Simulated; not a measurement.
# The vacancy V_Al in AlN (P6_3mc) at charge +1, part 2 of 2

One charge state (+1) of a vacancy in AlN (P6_3mc), run in a cell of 72 host atoms with 1 Al taken out.

Plane-wave PAW DFT, r2SCAN; relaxation and single points of a defect supercell at fixed charge in a uniform background.

So far: Starting point; Relaxation, r2SCAN.

## 2. Relaxation, r2SCAN (continued)

Level of this step: plane-wave PAW DFT, r2SCAN; relaxation of all atoms of a defect supercell at fixed charge in a uniform background; PAW set soft_1.

Step by step:

```csv
step,energy less that of the first step (eV),largest force component (eV/Å)
1,0.0000,1.9826
2,-2.1680,0.9323
3,-2.8005,0.0933
4,-2.8079,0.0337
5,-2.8082,0.0102
```

The atoms that moved most (Å, from the sites as typed, ahead of the random displacement, the mean shift of all atoms taken out):

```csv
atom,dx,dy,dz,length
N42,-0.001,0.233,-0.081,0.247
N11,-0.202,-0.114,-0.081,0.246
N39,0.006,-0.004,0.244,0.244
N34,0.184,-0.106,-0.071,0.224
Al40,0.000,0.003,-0.059,0.059
Al9,-0.003,-0.002,-0.058,0.058
Al36,0.047,-0.027,0.018,0.057
Al10,-0.034,0.036,0.027,0.056
```

The largest force component ends at 0.0102 eV/Å, within the tolerance of 0.02 eV/Å. The energy fell by 2.81 eV, counted from the randomly displaced start.

The atoms nearest to the centre after the run:

```csv
atom,distance (Å)
N34,2.111
N42,2.133
N11,2.136
N39,2.144
N35,3.075
Al44,3.109
Al13,3.111
Al33,3.112
Al36,3.114
Al40,3.116
Al9,3.118
Al57,3.137
Al26,3.138
Al41,3.140
Al65,3.141
Al10,3.142
```

## 3. Levels and charges at this geometry

Defect states can disperse in a cell of this size, so the energy is taken again at a 2×2×2 shifted mesh, on the relaxed structure. This run also reports how far each state near the gap is spread, and the spin density at the nuclei.

The sampling is now a 2×2×2 shifted mesh.

Contents of qp1_M2.point/input.yaml:

```yaml
crystal:
  checkpoint: "../qp1_M2.relax.run"
  host: checkpoint
total_charge: 1
basis:
  ecutwfc: 500
  xc_grid: 2
hamiltonian:
  xc: r2scan
  pseudopotentials: { kind: paw, paw: { folder: soft_1 } }
kpoints:
  mp_grid: { grid: [2, 2, 2], shift: [0.5, 0.5, 0.5] }
magnetization:
  spin_polarized: true
  initial_magnetization: 2
  spin_locking: { lock_magnetization: hard }
scf:
  occupations: { method: fermi_dirac, width: 0.01 }
  max_iter: 100
output:
  forces: true
  eigenvalues: true
  charged_corrections:
    epsilon: [4.49, 4.49, 4.72]
    static_epsilon: [8.15, 8.15, 9.65]
    defect_position: [0.444444, 0.555556, 0.499602]
  eigenstates: { localisation: true }
  populations: true
  efg: {}
checkpoint:
  read: "../qp1_M2.relax.run"
  write: "../qp1_M2.point.run"
  compress: false
  write_wavefunctions: false
  write_every: 100000
```

On the command line:

```sh
$ dft run input.yaml --threads 4 --pin off --max-ram 15073MiB --backend cpu --events-out ev --progress --plain --runs-dir out
```

Numbers of over 12 decimals in the logs are rounded to 6 here.

Log:

```text
[...]
crystal.checkpoint: the structure is that of <dir>, a `relax` run, at its step 5: its result, under r2scan at a charge of 1 e; 71 atoms read, 0 with a starting moment; crystal.structure_sha256 for this input is
[...]
Crystal: 71 atoms, lattice volume = 748.907 Å³
Basis set: ecut = 500 eV, 18913 PW (Γ), exchange–correlation on 144×144×150 points (8 copies of the dense FFT grid, shifted against one another)
Bands: 214, of which v1, the nominal top of the filled ones, is band 142 counted from 1 (141 counted from 0)
Symmetry: 1 space group operations
[...]
k-points: 4 of 8 (time reversal used)
[...]
Stability of the state it starts from, as read at its close in the collinear treatment: not read, because the mixer in use, unlike msr1, does not test its closes by its own steps (another_mixer); its run was given moments
Starting moments: Σ|m| = 2 μB on 71 of 71 sites; this step starts from the density that it was given
[...]
SCF iter   8: F=-32882.710086 eV  HF=-32882.710086 eV  |F-HF|=2.50e-8  |Δ(HF+E_count)|=   2.13e-7  Δρ=2.37e-6 (↑2.37e-6 ↓2.25e-6)  dr2=8.08e-8  dr2_τ=1.72e-9  dr2_m=3.83e-9  M=2.000 μB ∫|m|=4.097 μB  ethr=3.52e-11  ⟨swp⟩=7.2  Hψ=7672  notcnv=0
SCF 1 converged in 8 iterations: F = -32882.710086 eV  dr2 = 8.08e-8
[...]
this state was not tested for a lower state beside it, because the mixer in use, unlike msr1, does not test its closes by its own steps (another_mixer; see scf.mixing.algorithm and scf.lower_state_search)
SCF converged after 8 iterations
Magnetization: 2.0000 μB (143.0000 up, 141.0000 down)
Absolute magnetization: 4.1052 μB (∫|ρ↑−ρ↓|, with the PAW one-centre terms)
[...]
Per-site moments (μB) at R_I (Å): [(8.350111955029799e-5, 0.776678), (-0.00059655, 0.769831), (0.00114803, 0.769831), [... 68 left out ...]
Free energy (F): -32882.710086 eV
[...]
Internal energy: -32882.710086 eV  (E = F + TS)
E sigma→0 (E₀):  -32882.710086 eV
Fermi energy:    6.901044 (↑ 7.169721, ↓ 6.898344) eV
[...]
--- Forces (eV/Å), atoms counted from 1 ---
  atom   1  Al     0.02274381    -0.01891068    -0.01882191
  atom   2  Al    -0.00066734     0.02089155    -0.00416708
  [... 8 atoms left out ...]
  atom  11  N      0.00661666    -0.01245291    -0.00729211
  [... 1 atom left out ...]
  atom  13  Al     0.02701144    -0.01524601    -0.00893423
  [... 19 atoms left out ...]
  atom  33  Al     0.03312907    -0.01627305    -0.03787762
  atom  34  N      0.05812165    -0.03298147     0.02294900
  atom  35  N     -0.03766999     0.02788422     0.01733814
  atom  36  Al     0.03891629    -0.01341391    -0.02661891
  [... 2 atoms left out ...]
  atom  39  N     -0.02744241     0.01947718     0.04081676
  atom  40  Al     0.03136981    -0.00697649    -0.00741224
  [... 1 atom left out ...]
  atom  42  N      0.00094608    -0.00632807    -0.00238100
  [... 1 atom left out ...]
  atom  44  Al     0.03107932    -0.01442576    -0.01981285
  [... 27 atoms left out ...]
  max |Σ_I F_I| component: 1.35e-2 eV/Å
--- PAW observables at the nuclei: V_zz in 10²¹ V/m², potentials from the cell's mean, atoms counted from 1 ---
  [... 20 lines on atoms farther from the defect left out ...]
  atom  11  N  V_zz =   +10.902007   η = 0.0158   by run symmetry: allowed
            electrostatic potential = -515.440220 V   contact ρ = 1413.914183 e/Å³   contact ρ_s (e/Å³): all electrons +0.802079, valence +1.681881
  [... 2 lines on atoms farther from the defect left out ...]
  atom  13  Al V_zz =    +1.215001   η = 0.1672   by run symmetry: allowed
[...]
atom  33  Al V_zz =    +1.316207   η = 0.2682   by run symmetry: allowed
[...]
atom  34  N  V_zz =   +11.541600   η = 0.0175   by run symmetry: allowed
[...]
atom  35  N  V_zz =    +0.434999   η = 0.0932   by run symmetry: allowed
[...]
atom  36  Al V_zz =    +1.143690   η = 0.0674   by run symmetry: allowed
[...]
atom  39  N  V_zz =   +10.527586   η = 0.0012   by run symmetry: allowed
[...]
atom  40  Al V_zz =    +1.266040   η = 0.1601   by run symmetry: allowed
[...]
atom  42  N  V_zz =   +10.901612   η = 0.0157   by run symmetry: allowed
[...]
atom  44  Al V_zz =    +1.204877   η = 0.1645   by run symmetry: allowed
[...]
F Makov-Payne    = n/a  (the rows are of the electrons' constant alone; dft place-levels tells what screens the charge)
[...]
--- Band table (eV; the first three rows and the last of 8) ---
[...]
[... further k-points left out ...]
--- Löwdin populations: 71 sites ---
  site symbol       q [e]    m [muB]
     0     Al      1.8515    -0.0002
     1     Al      1.8502    -0.0157
  [... 8 atoms left out ...]
    10      N      5.7213     0.8771
  [... 1 atom left out ...]
    12     Al      1.8498    -0.0205
  [... 19 atoms left out ...]
    32     Al      1.8479     0.0145
    33      N      5.7156    -0.8420
    34      N      6.0553     0.0168
    35     Al      1.8491    -0.0187
  [... 2 atoms left out ...]
    38      N      5.7334     0.8464
    39     Al      1.8477    -0.0169
  [... 1 atom left out ...]
    41      N      5.7213     0.8770
  [... 1 atom left out ...]
    43     Al      1.8498    -0.0205
  [... 27 atoms left out ...]
  spilling = 0.008266 (of n_electrons = 284.000000)
```

It took 2.5 min on 4 threads of Arm Neoverse V2, shared host; peak memory 4.4 GiB.

Under r2SCAN at a 2×2×2 shifted mesh the largest force component on this structure is 0.06 eV/Å.

From eigenstates.tsv, first k-point; energies on the run's zero. The participation number counts the atoms that a state is spread over, of 71; bands count from 0.

```csv
spin,band,energy (eV),occupation,participation,largest share on,share
down,135,6.081,1.00,39.4,N38,0.05
down,136,6.108,1.00,39.6,N54,0.04
down,137,6.221,1.00,40.1,N42,0.04
down,138,6.267,1.00,41.7,N31,0.04
down,139,6.312,1.00,40.3,N23,0.04
down,140,6.401,1.00,40.9,N50,0.04
down,141,7.575,0.00,6.4,N39,0.31
down,142,8.034,0.00,3.7,N11,0.37
down,143,8.318,0.00,5.1,N39,0.36
down,144,12.694,0.00,61.6,Al18,0.03
down,145,12.762,0.00,59.9,Al44,0.03
up,137,6.051,1.00,39.5,N38,0.05
up,138,6.067,1.00,40.2,N20,0.04
up,139,6.222,1.00,38.2,N54,0.05
up,140,6.257,1.00,39.3,N4,0.05
up,141,6.296,1.00,37.7,N28,0.04
up,142,6.396,1.00,43.8,N70,0.03
up,143,7.948,0.00,2.1,N34,0.69
up,144,12.675,0.00,62.0,Al18,0.03
up,145,12.724,0.00,60.7,Al52,0.03
up,146,12.852,0.00,65.6,N71,0.02
up,147,12.923,0.00,61.0,Al18,0.03
```

Under r2SCAN at the first k-point of a 2×2×2 shifted mesh, the highest filled state is spin down, spread over 41 of 71 atoms, and the lowest empty one, 1.17 eV above it, is spin down, spread over 6 of 71 atoms.

Valence electrons by atom (Löwdin), nearest atoms first, with the excess over far atoms of the same element, which can also hold differences between inequivalent host sites (the log counts sites from 0):

```csv
atom,distance from the centre (Å),electrons,excess
N34,2.11,5.716,-0.342
N42,2.13,5.721,-0.336
N11,2.14,5.721,-0.336
N39,2.14,5.733,-0.324
N35,3.07,6.055,-0.002
Al44,3.11,1.850,-0.004
Al13,3.11,1.850,-0.004
Al33,3.11,1.848,-0.006
```

The largest moments in the atoms' spheres: N42 0.58, N11 0.58, N39 0.56, N34 -0.55, N50 0.07, N38 0.04 μB.

Contact couplings A = (2/3) μ0 ge μB gN μN ρs / (2S h), for each element's most abundant magnetic isotope:

```csv
atom,isotope,distance from the centre (Å),contact spin density (e/Å³),A (MHz)
N11,14N,2.14,0.802,19.2
N42,14N,2.13,0.801,19.2
Al41,27Al,3.14,-0.214,-18.5
Al10,27Al,3.14,-0.214,-18.4
N39,14N,2.14,0.750,18.0
Al57,27Al,3.14,0.207,17.9
Al26,27Al,3.14,0.207,17.9
N34,14N,2.11,-0.734,-17.6
Al36,27Al,3.11,-0.184,-15.9
Al13,27Al,3.11,-0.180,-15.5
```

From the caveats of place-levels on the r2SCAN run of this state at a 2×2×2 shifted mesh, each cut to its opening words:

- charge +1 (2 μB): its alignment with the host at atomic sites is doubtful: the mean over the far sites moves by -0.0580 eV from their farther parts to their nearer, more than [...]
- charge +1 (2 μB): its displacements don't fall off away from the defect: farther atoms stand 0.011 Å off the host's places
- charge +1 (2 μB): flagged: stability check not made

## 4. Outcome

| Quantity | Value |
| --- | --- |
| charge | +1 |
| total moment | 2.00 μB, locked in the input |
| energy gained in the first finished relaxation of this state as set up | 2.81 eV, from the randomly displaced start |
| largest displacement from the ideal sites | 0.25 Å |
| atoms nearest to the centre | N 2.11, N 2.13, N 2.14, N 2.14, N 3.07, Al 3.11, Al 3.11, Al 3.11, Al 3.11, Al 3.12, Al 3.12, Al 3.14, Al 3.14, Al 3.14 Å |
| correction by place-levels, image charge and alignment (r2SCAN) | -0.04 eV |
| highest filled state at the first k-point | spin down, spread over 41 of 71 atoms |
| lowest empty state at the first k-point | 1.17 eV above it, spin down, spread over 6 of 71 atoms |
| largest moment in an atom's sphere | 0.58 μB on N42; 3 others come within a tenth of that |
| largest contact hyperfine coupling | 19.2 MHz (14N, N11) |

In words: At charge +1 the cell relaxes by 2.81 eV from its start (a figure that depends in part on that start) in its first finished relaxation; after the last one (r2SCAN) atoms stand up to 0.25 Å from the ideal sites; at the first k-point the highest filled state is spread over 41 of 71 atoms and the lowest empty one lies 1.17 eV above it. place-levels (r2SCAN) holds charge +1 at 2 μB (lowest) and 0 μB (1.31 eV over the lowest), and puts (+1/0) at 0.30 eV above the valence top, with a gap of 4.88 eV. The energy fell by 2.808 eV from the randomly displaced start; against the sites as typed, N42 ends farthest off, by 0.25 Å, once the mean shift is taken out. Against a neutral run at the same places, place-levels reads the difference in charge as narrow (1.49 Å where it is widest against the cell, wide from 1.72 Å); the carrier so read can be that of either run. Keep in mind: r2SCAN makes the gap too small and tends to spread out bound carriers.

[Logs are printed without paths, hosts, clocks, repeated set-up lines and the standing remarks that a program may print on its own settings, such as how far it seeks lower states.]

[Hosts, paths, dates, database ids (printed as entryN), source tags and the programs' standing remarks are cut or masked in the printed files.]

[A defect's name tells the site on which it was built; relaxed atoms can leave that site.]

[For some hosts the program warned that the k-mesh of the response run may be too coarse for force constants and the static dielectric constant; such warnings are not shown here.]
